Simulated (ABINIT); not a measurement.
Entries from a set of simulations; values are calculated unless marked as measured.

## Pt (Fm-3m): electron-phonon coupling

Symmetry: Fm-3m, No. 225, cubic system. Conventional cell: a = 3.970 Å, b = 3.970 Å, c = 3.970 Å, α = 90.00°, β = 90.00°, γ = 90.00°. Pt has 12 Pt at 2.81 Å nearest.

```
Pt
1.0
     0.00000    1.98480    1.98480
     1.98480    0.00000    1.98480
     1.98480    1.98480    0.00000
Pt
1
Direct
  0.00000 0.00000 0.00000
```

```
method                                                             : DFT PBE, scalar-relativistic, plane waves, PseudoDojo norm-conserving pseudopotentials
program                                                            : ABINIT 10.8.3
settings of one run                                                : cutoff 38 Ha, 12×12×12 k-mesh, nonlocal form Legendre, Gaussian occupations, smearing width 0.01 Ha, tolvrs 1.00e-10, 4×4×4 q-mesh
notes                                                              : The program’s warnings: ASR/=0 not allowed with q/=0 => ASR reset to 0 locally 
. The base run prints -0.78 GPa, mostly the error of a finite basis; the relaxation, with a smoothed and higher cutoff, had brought the cell to rest. These are harmonic frequencies at zero temperature: anharmonic shifts and linewidths and thermal expansion are left out. Spin-orbit coupling is left out, which can matter for the heavy elements here. In a metal the frequencies hang on the k mesh and the smearing, most of all near Kohn anomalies.
space group after relaxation                                       : Fm-3m
volume per atom                                                    : 15.6 Å³
q mesh                                                             : 4×4×4
lowest mode on the q mesh (acoustic ones at the zone centre apart) : 51.6 cm⁻¹
zero-point energy per atom                                         : 21 meV
heat capacity at 300 K                                             : 24.3 J/(mol atoms K)
vibrational entropy at 300 K                                       : 42.3 J/(mol atoms K)
electron-phonon coupling constant                                  : 0.571
logarithmic mean frequency weighted by the coupling                : 141.7 K
density of states at the Fermi level                               : 2.21 states/eV/cell
imaginary modes on the q mesh                                      : none
```

These meshes don't fix the electron-phonon coupling of Pt (Fm-3m): λ on the q mesh runs from 0.29 to 0.57 with the way of summing. Pt (Fm-3m) is dynamically stable on the 4×4×4 mesh; its spectrum reaches 184 cm⁻¹.

Wall times in the study that this comes from, which may hold more runs than are used here (ABINIT, PBE, Pt, 1 atom), on shared hosts:

| run | k-mesh | cutoff | q-mesh | hardware | runs | wall time |
| --- | --- | --- | --- | --- | --- | --- |
| single point | 8×8×8 | 38 Ha | – | 16 MPI ranks of Arm Neoverse V1 | 1 | 3.2 s |
| relax cell and atoms | 12×12×12 | 47 Ha | – | 16 MPI ranks of Arm Neoverse V1 | 1 | 20 s |
| single point | 12×12×12 | 38 Ha | – | 16 MPI ranks of Arm Neoverse V1 | 1 | 5.3 s |
| zone-centre linear response | 12×12×12 | 38 Ha | – | 16 MPI ranks of Arm Neoverse V1 | 1 | 14 s |
| phonons by linear response | 12×12×12 | 38 Ha | 4×4×4 | 16 MPI ranks of Arm Neoverse V1 | 1 | 16 min |
| phonon dispersion | 12×12×12 | 38 Ha | 4×4×4 | 1 thread of Arm Neoverse V1 | 1 | 0.57 s |
| phonon density of states | 12×12×12 | 38 Ha | 4×4×4 | 1 thread of Arm Neoverse V1 | 1 | 0.66 s |
| non-self-consistent bands | 36×36×36 | 38 Ha | – | 16 MPI ranks of Arm Neoverse V1 | 1 | 37 s |
| electron-phonon coupling | 36×36×36 | 38 Ha | 4×4×4 | 16 MPI ranks of Arm Neoverse V1 | 3 | 2.3 to 5.6 min each |

Each time is that of one step. Some steps read the files of earlier runs, which need not all be listed here.

[Host names and launcher messages were left out of these logs when they were recorded.]

[Logs are printed without paths, hosts, clocks, repeated set-up lines and the standing remarks that a program may print on its own settings, such as how far it seeks lower states.]

[Hosts, paths, dates, database ids (printed as entryN), source tags and the programs' standing remarks are cut or masked in the printed files.]
